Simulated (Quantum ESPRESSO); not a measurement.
# Bands by layer and vacuum level of monolayer HfNCl, part 6 of 6

Wanted: the bands by layer, the work function or ionisation potential, and valence spectra of monolayer HfNCl.

Quantum ESPRESSO 7.5; DFT, PBEsol, plane waves, ultrasoft GBRV pseudopotentials, scalar-relativistic (the session's first sound run).

So far. Step 2 (The crystal that the slab is cut from): At this level the gap is 2.31 eV on the k-mesh of the self-consistent run, which can miss the band edges.

**9. With spin–orbit coupling**

Level of this step: DFT, PBEsol, plane waves, norm-conserving PseudoDojo pseudopotentials, with spin-orbit coupling (Quantum ESPRESSO).

The bands are solved at chosen points on the fixed potential.

Input file bands.in:

```
&control
  calculation = 'bands'
  prefix = 'pes'
  outdir = './tmp'
  pseudo_dir = './pp'
  verbosity = 'high'
/
&system
  ibrav = 0
  nat = 6
  ntyp = 3
  ecutwfc = 84.0
  ecutrho = 336.0
  occupations = 'smearing'
  nbnd = 64
  smearing = 'fd'
  degauss = 0.00147
  noncolin = .true.
  lspinorb = .true.
/
&electrons
  conv_thr = 3.6e-08
  mixing_beta = 0.3
  electron_maxstep = 120
  mixing_mode = 'local-TF'
  diago_full_acc = .true.
/
ATOMIC_SPECIES
Cl 35.4500 Cl.upf
Hf 178.4900 Hf.upf
N 14.0070 N.upf
CELL_PARAMETERS angstrom
 3.564586890 0.000000000 0.000000000
 -1.782293440 3.087021360 0.000000000
 0.000000000 0.000000000 21.205206970
ATOMIC_POSITIONS crystal
Cl 0.333333330 0.666666670 0.644364990
Hf 0.666666670 0.333333330 0.560629400
N 0.000000000 0.000000000 0.540145730
N 0.666666670 0.333333330 0.459854270
Hf 0.000000000 0.000000000 0.439370600
Cl 0.333333330 0.666666670 0.355635010
K_POINTS crystal
61
 0.33333333 0.33333333 0.00000000 1
 0.31666667 0.31666667 0.00000000 1
 0.30000000 0.30000000 0.00000000 1
 0.28333333 0.28333333 0.00000000 1
 0.26666667 0.26666667 0.00000000 1
 0.25000000 0.25000000 0.00000000 1
 ! [... 53 more points ...]
 0.34166667 0.31666667 0.00000000 1
 0.33333333 0.33333333 0.00000000 1
```

Run with:

```console
$ OMP_NUM_THREADS=1 mpirun -n 4 pw.x -nk 4 -in bands.in > bands.out
```

What it wrote:

```text
[banner, memory and clock lines left out]
Program PWSCF v.7.5 starts

          URL

     Atomic positions and unit cell read from directory:
     ./tmp/pes.save/

     Message from routine setup:
     using ibrav=0 with symmetry is DISCOURAGED, use correct ibrav instead

     G-vector sticks info

     bravais-lattice index     =            0
     lattice parameter (alat)  =       6.7361  a.u.
     unit-cell volume          =    1574.6642 (a.u.)^3
     number of atoms/cell      =            6
     number of atomic types    =            3
     number of electrons       =        48.00
     number of Kohn-Sham states=           64
     kinetic-energy cutoff     =      84.0000  Ry
     charge density cutoff     =     336.0000  Ry
     Exchange-correlation= PBESOL
                           (   1   4  10   8   0   0   0)
     Non magnetic calculation with spin-orbit

     celldm(1)=   6.736093  celldm(2)=   0.000000  celldm(3)=   0.000000
     celldm(4)=   0.000000  celldm(5)=   0.000000  celldm(6)=   0.000000

     crystal axes: (cart. coord. in units of alat)
               a(1) = (   1.000000   0.000000   0.000000 )
               a(2) = (  -0.500000   0.866025   0.000000 )
               a(3) = (   0.000000   0.000000   5.948854 )

     reciprocal axes: (cart. coord. in units 2 pi/alat)
               b(1) = (  1.000000  0.577351 -0.000000 )
               b(2) = (  0.000000  1.154701  0.000000 )
               b(3) = (  0.000000 -0.000000  0.168100 )

     PseudoPot. # 1 for Cl read from file:
     ./pp/Cl.upf
     Pseudo is Norm-conserving + core correction, Zval =  7.0
     Generated using ONCVPSP code by D. R. Hamann
     Using radial grid of 1028 points, 10 beta functions with:
                l(1) =   0
                l(2) =   0
                l(3) =   1
                l(4) =   1
                l(5) =   1
                l(6) =   1
                l(7) =   2
                l(8) =   2
                l(9) =   2
               l(10) =   2

     PseudoPot. # 2 for Hf read from file:
     ./pp/Hf.upf
     Pseudo is Norm-conserving + core correction, Zval = 12.0
     Generated using ONCVPSP code by D. R. Hamann
     Using radial grid of 1696 points, 14 beta functions with:
                l(1) =   0
                l(2) =   0
                l(3) =   1
                l(4) =   1
                l(5) =   1
                l(6) =   1
[...]
l(13) =   3
               l(14) =   3

     PseudoPot. # 3 for N  read from file:
     ./pp/N.upf
     Pseudo is Norm-conserving + core correction, Zval =  5.0
     Generated using ONCVPSP code by D. R. Hamann
     Using radial grid of 1070 points,  6 beta functions with:
                l(1) =   0
                l(2) =   0
                l(3) =   1
                l(4) =   1
                l(5) =   1
                l(6) =   1

     atomic species   valence    mass     pseudopotential
     Cl                7.00    35.45000     Cl( 1.00)
     Hf               12.00   178.49000     Hf( 1.00)
     N                 5.00    14.00700     N ( 1.00)

     12 Sym. Ops., with inversion, found ( 6 have fractional translation)

                                    s                        frac. trans.

      isym =  1     identity

 cryst.   s( 1) = (     1          0          0      )
                  (     0          1          0      )
                  (     0          0          1      )

 cart.    s( 1) = (  1.0000000 -0.0000000  0.0000000 )
                  (  0.0000000  1.0000000  0.0000000 )
                  (  0.0000000  0.0000000  1.0000000 )

      isym =  2     180 deg rotation - cart. axis [1,0,0]

 cryst.   s( 2) = (     1          0          0      )    f =(  0.3333333 )
                  (    -1         -1          0      )       ( -0.3333333 )
                  (     0          0         -1      )       (  0.0000000 )

 cart.    s( 2) = (  1.0000000 -0.0000000  0.0000000 )    f =(  0.5000000 )
                  (  0.0000000 -1.0000000  0.0000000 )       ( -0.2886750 )
                  (  0.0000000  0.0000000 -1.0000000 )       (  0.0000000 )

      isym =  3     120 deg rotation - cryst. axis [0,0,1]

 cryst.   s( 3) = (     0          1          0      )
                  (    -1         -1          0      )
                  (     0          0          1      )

 cart.    s( 3) = ( -0.5000000 -0.8660258  0.0000000 )
                  (  0.8660250 -0.5000000  0.0000000 )
                  (  0.0000000  0.0000000  1.0000000 )

      isym =  4     120 deg rotation - cryst. axis [0,0,-1]

 cryst.   s( 4) = (    -1         -1          0      )
                  (     1          0          0      )
                  (     0          0          1      )

 cart.    s( 4) = ( -0.5000000  0.8660258  0.0000000 )
                  ( -0.8660250 -0.5000000  0.0000000 )
                  (  0.0000000  0.0000000  1.0000000 )

      isym =  5     180 deg rotation - cryst. axis [0,1,0]

 cryst.   s( 5) = (    -1         -1          0      )    f =(  0.3333333 )
                  (     0          1          0      )       ( -0.3333333 )
                  (     0          0         -1      )       (  0.0000000 )

 cart.    s( 5) = ( -0.5000000 -0.8660258  0.0000000 )    f =(  0.5000000 )
                  ( -0.8660250  0.5000000  0.0000000 )       ( -0.2886750 )
                  (  0.0000000  0.0000000 -1.0000000 )       (  0.0000000 )

      isym =  6     180 deg rotation - cryst. axis [1,1,0]

 cryst.   s( 6) = (     0          1          0      )    f =(  0.3333333 )
                  (     1          0          0      )       ( -0.3333333 )
                  (     0          0         -1      )       (  0.0000000 )

 cart.    s( 6) = ( -0.5000000  0.8660258  0.0000000 )    f =(  0.5000000 )
                  (  0.8660250  0.5000000  0.0000000 )       ( -0.2886750 )
                  (  0.0000000  0.0000000 -1.0000000 )       (  0.0000000 )

      isym =  7     inversion

 cryst.   s( 7) = (    -1          0          0      )    f =(  0.3333333 )
                  (     0         -1          0      )       ( -0.3333333 )
                  (     0          0         -1      )       (  0.0000000 )

 cart.    s( 7) = ( -1.0000000  0.0000000  0.0000000 )    f =(  0.5000000 )
                  (  0.0000000 -1.0000000  0.0000000 )       ( -0.2886750 )
                  (  0.0000000  0.0000000 -1.0000000 )       (  0.0000000 )

      isym =  8     inv. 180 deg rotation - cart. axis [1,0,0]

 cryst.   s( 8) = (    -1          0          0      )
                  (     1          1          0      )
                  (     0          0          1      )

 cart.    s( 8) = ( -1.0000000  0.0000000  0.0000000 )
[...]
4        N      tau(   4) = (  0.6666667  0.3333333  0.4598543  )
         5        Hf     tau(   5) = (  0.0000000  0.0000000  0.4393706  )
         6        Cl     tau(   6) = (  0.3333333  0.6666667  0.3556350  )

     number of k points=    61  Fermi-Dirac smearing, width (Ry)=  0.0015
                       cart. coord. in units 2pi/alat
        k(    1) = (   0.3333333   0.5773505   0.0000000), wk =   0.0163934
        k(    2) = (   0.3166667   0.5484830   0.0000000), wk =   0.0163934
        k(    3) = (   0.3000000   0.5196155   0.0000000), wk =   0.0163934
        k(    4) = (   0.2833333   0.4907480   0.0000000), wk =   0.0163934
        k(    5) = (   0.2666667   0.4618804   0.0000000), wk =   0.0163934
        k(    6) = (   0.2500000   0.4330129   0.0000000), wk =   0.0163934
        k(    7) = (   0.2333333   0.4041454   0.0000000), wk =   0.0163934
        k(    8) = (   0.2166667   0.3752779   0.0000000), wk =   0.0163934
        k(    9) = (   0.2000000   0.3464103   0.0000000), wk =   0.0163934
        k(   10) = (   0.1833333   0.3175428   0.0000000), wk =   0.0163934
        k(   11) = (   0.1666667   0.2886753   0.0000000), wk =   0.0163934
        k(   12) = (   0.1500000   0.2598077   0.0000000), wk =   0.0163934
        k(   13) = (   0.1333333   0.2309402   0.0000000), wk =   0.0163934
        k(   14) = (   0.1166667   0.2020727   0.0000000), wk =   0.0163934
        k(   15) = (   0.1000000   0.1732052   0.0000000), wk =   0.0163934
        k(   16) = (   0.0833333   0.1443376   0.0000000), wk =   0.0163934
[...]
cryst. coord.
[...]
k(   54) = (   0.3916667   0.2166667   0.0000000), wk =   0.0163934
        k(   55) = (   0.3833333   0.2333333   0.0000000), wk =   0.0163934
        k(   56) = (   0.3750000   0.2500000   0.0000000), wk =   0.0163934
        k(   57) = (   0.3666667   0.2666667   0.0000000), wk =   0.0163934
        k(   58) = (   0.3583333   0.2833333   0.0000000), wk =   0.0163934
        k(   59) = (   0.3500000   0.3000000   0.0000000), wk =   0.0163934
        k(   60) = (   0.3416667   0.3166667   0.0000000), wk =   0.0163934
        k(   61) = (   0.3333333   0.3333333   0.0000000), wk =   0.0163934

     Dense  grid:   163721 G-vectors     FFT dimensions: (  45,  45, 240)

     Dynamical RAM for                 wfc:      39.98 MB

     Dynamical RAM for     wfc (w. buffer):      39.98 MB

     Dynamical RAM for           str. fact:       7.49 MB

     Dynamical RAM for           local pot:       0.00 MB

     Dynamical RAM for          nlocal pot:      68.72 MB

     Dynamical RAM for                qrad:      30.90 MB

     Dynamical RAM for          rho,v,vnew:      74.47 MB

     Dynamical RAM for           G-vectors:      10.62 MB

     Dynamical RAM for          h,s,v(r/c):       0.75 MB

     Dynamical RAM for          <psi|beta>:       0.43 MB

     Dynamical RAM for                 psi:      79.97 MB

     Dynamical RAM for                hpsi:      79.97 MB

     Dynamical RAM for      wfcinit/wfcrot:      60.07 MB

     The potential is recalculated from file :
     ./tmp/pes.save/charge-density

     negative rho (up, down):  2.735E-08 0.000E+00
     Starting wfcs are   72 randomized atomic wfcs

     Band Structure Calculation
     Davidson diagonalization with overlap

     Computing kpt #:     1  of    16 on this pool

     Computing kpt #:     2  of    16 on this pool

     Computing kpt #:     3  of    16 on this pool

     Computing kpt #:     4  of    16 on this pool

     Computing kpt #:     5  of    16 on this pool

     Computing kpt #:     6  of    16 on this pool

     Computing kpt #:     7  of    16 on this pool

     Computing kpt #:     8  of    16 on this pool

     Computing kpt #:     9  of    16 on this pool

     Computing kpt #:    10  of    16 on this pool

     Computing kpt #:    11  of    16 on this pool

     Computing kpt #:    12  of    16 on this pool

     Computing kpt #:    13  of    16 on this pool

     Computing kpt #:    14  of    16 on this pool

     Computing kpt #:    15  of    16 on this pool

     Computing kpt #:    16  of    16 on this pool

     ethr =  7.50E-11,  avg # of iterations = 78.2

     End of band structure calculation

          k = 0.3333 0.5774 0.0000 ( 20430 PWs)   bands (ev):

   -60.7857 -60.7857 -60.7857 -60.7857 -35.2319 -35.2319 -35.2108 -35.2108
   -27.8165 -27.8165 -27.6187 -27.6187 -27.5974 -27.5974 -27.4583 -27.4583
   -14.4176 -14.4176 -14.3849 -14.3849 -12.5870 -12.5870 -12.2764 -12.2764
    -4.7223  -4.7223  -4.6997  -4.6997  -4.0141  -4.0141  -3.8014  -3.8014
    -3.7989  -3.7989  -3.2521  -3.2521  -3.2128  -3.2128  -2.3873  -2.3873
    -2.3709  -2.3709  -1.4706  -1.4706  -1.4497  -1.4497  -0.2546  -0.2546
     2.1781   2.1781   3.4974   3.4974   5.2298   5.2298   5.4001   5.4001
     5.7404   5.7404   6.1185   6.1185   6.7547   6.7547   6.9576   6.9576

          k = 0.3167 0.5485 0.0000 ( 20458 PWs)   bands (ev):

   -60.7864 -60.7864 -60.7850 -60.7850 -35.2320 -35.2320 -35.2103 -35.2103
   -27.8154 -27.8154 -27.6255 -27.6255 -27.5904 -27.5904 -27.4570 -27.4570
   -14.4198 -14.4198 -14.3873 -14.3873 -12.5943 -12.5943 -12.2767 -12.2767
    -4.8080  -4.8080  -4.6167  -4.6167  -4.0288  -4.0288  -3.8530  -3.8530
    -3.7048  -3.7048  -3.2715  -3.2715  -3.2284  -3.2284  -2.4391  -2.4391
    -2.2805  -2.2805  -1.5634  -1.5634  -1.3582  -1.3582  -0.2654  -0.2654
     2.1984   2.1984   3.5182   3.5182   5.2255   5.2255   5.3912   5.3912
     5.7226   5.7226   6.1058   6.1058   6.7309   6.7309   6.9676   6.9676

          k = 0.3000 0.5196 0.0000 ( 20468 PWs)   bands (ev):

[...]
k = 0.2833 0.4907 0.0000 ( 20462 PWs)   bands (ev):

[...]
k = 0.2667 0.4619 0.0000 ( 20456 PWs)   bands (ev):

[...]
k = 0.2500 0.4330 0.0000 ( 20448 PWs)   bands (ev):

[...]
k = 0.2333 0.4041 0.0000 ( 20446 PWs)   bands (ev):

[...]
k = 0.2167 0.3753 0.0000 ( 20430 PWs)   bands (ev):

[...]
k = 0.2000 0.3464 0.0000 ( 20432 PWs)   bands (ev):

[...]
k = 0.1833 0.3175 0.0000 ( 20448 PWs)   bands (ev):

[...]
k = 0.1667 0.2887 0.0000 ( 20456 PWs)   bands (ev):

[...]
k = 0.1500 0.2598 0.0000 ( 20452 PWs)   bands (ev):

[...]
k = 0.1333 0.2309 0.0000 ( 20466 PWs)   bands (ev):

[...]
k = 0.1167 0.2021 0.0000 ( 20450 PWs)   bands (ev):

[...]
k = 0.1000 0.1732 0.0000 ( 20444 PWs)   bands (ev):

[...]
k = 0.0833 0.1443 0.0000 ( 20437 PWs)   bands (ev):

[...]
k = 0.4417 0.3897 0.0000 ( 20520 PWs)   bands (ev):

[...]
k = 0.4333 0.4041 0.0000 ( 20510 PWs)   bands (ev):

[...]
k = 0.4250 0.4186 0.0000 ( 20494 PWs)   bands (ev):

[...]
k = 0.4167 0.4330 0.0000 ( 20498 PWs)   bands (ev):

[...]
k = 0.4083 0.4474 0.0000 ( 20480 PWs)   bands (ev):

[...]
k = 0.4000 0.4619 0.0000 ( 20506 PWs)   bands (ev):

[...]
k = 0.3917 0.4763 0.0000 ( 20502 PWs)   bands (ev):

[...]
-3.3689  -3.3689  -3.3087  -3.3087  -3.2647  -3.2647  -2.5359  -2.5359
    -1.9513  -1.9513  -1.8733  -1.8733  -1.0623  -1.0623  -0.3706  -0.3706
     2.4016   2.4016   3.7301   3.7301   5.1452   5.1452   5.2919   5.2919
     5.5928   5.5928   6.0075   6.0075   6.4652   6.4652   6.9370   6.9370

          k = 0.3833 0.4907 0.0000 ( 20474 PWs)   bands (ev):

   -60.7878 -60.7878 -60.7842 -60.7842 -35.2317 -35.2317 -35.2077 -35.2077
   -27.8082 -27.8082 -27.6545 -27.6545 -27.5627 -27.5627 -27.4468 -27.4468
   -14.4326 -14.4326 -14.4026 -14.4026 -12.6323 -12.6323 -12.2840 -12.2840
    -5.1038  -5.1038  -4.3584  -4.3584  -4.0373  -4.0373  -3.9607  -3.9607
[... further rows ...]
```

The job ended after 12 min (4 MPI ranks of Intel Xeon 6975P-C (Granite Rapids), shared host).

Numbers from this step:

| Quantity | Value |
| --- | --- |
| gap on the path | 2.346 eV |
| least direct gap on the path | 2.433 eV |
| valence top on path | 0.0052 eV |

Electronic bands along the path, in eV, zero at the valence-band maximum; v1 is the highest filled band, c1 the lowest empty one:

```csv
point,v4,v3,v2,v1,c1,c2
K,-1.28,-1.28,-0.08,-0.08,2.35,2.35
halfway,-1.38,-1.38,-0.40,-0.40,3.69,3.69
Γ,-1.18,-1.18,0.00,0.00,3.44,3.44
halfway,-1.29,-1.29,-0.34,-0.34,3.88,3.88
M,-0.65,-0.65,-0.49,-0.49,3.56,3.56
halfway,-0.74,-0.74,-0.30,-0.30,2.79,2.79
K,-1.28,-1.28,-0.08,-0.08,2.35,2.35
```

The path shows an indirect gap of 2.35 eV (valence top between K and Γ, conduction bottom at K). The least direct gap is 2.43 eV.

**10. Summary of results**

```
ionisation potential          : 6.68 eV
electron affinity (Kohn–Sham) : 4.32 eV
```

**Reading.** The valence top of monolayer HfNCl lies 6.68 eV below the vacuum and the lowest empty level 4.32 eV without spin–orbit coupling (6.67 and 4.32 eV with it). The gap on the path is indirect, from a point between K and Γ to K; with spin–orbit coupling it is indirect, from a point between K and Γ to K, 2.35 eV. The structure comes from a computed Materials Project entry, not from a measurement. The in-plane lattice is the parent's, not this functional's own, and band edges are sensitive to such strain. The affinity uses the Kohn–Sham gap, which is too small, so the true affinity is lower and the true ionisation potential usually higher.

[Logs are printed without paths, hosts, clocks, repeated set-up lines and the standing remarks that a program may print on its own settings, such as how far it seeks lower states.]

[Hosts, paths, dates, database ids (printed as entryN), source tags and the programs' standing remarks are cut or masked in the printed files.]

[Maps of the electrostatic potential energy from the unnamed code leave out the sawtooth potential of an applied field or a dipole correction, so their vacuum need not be flat; work functions include it.]
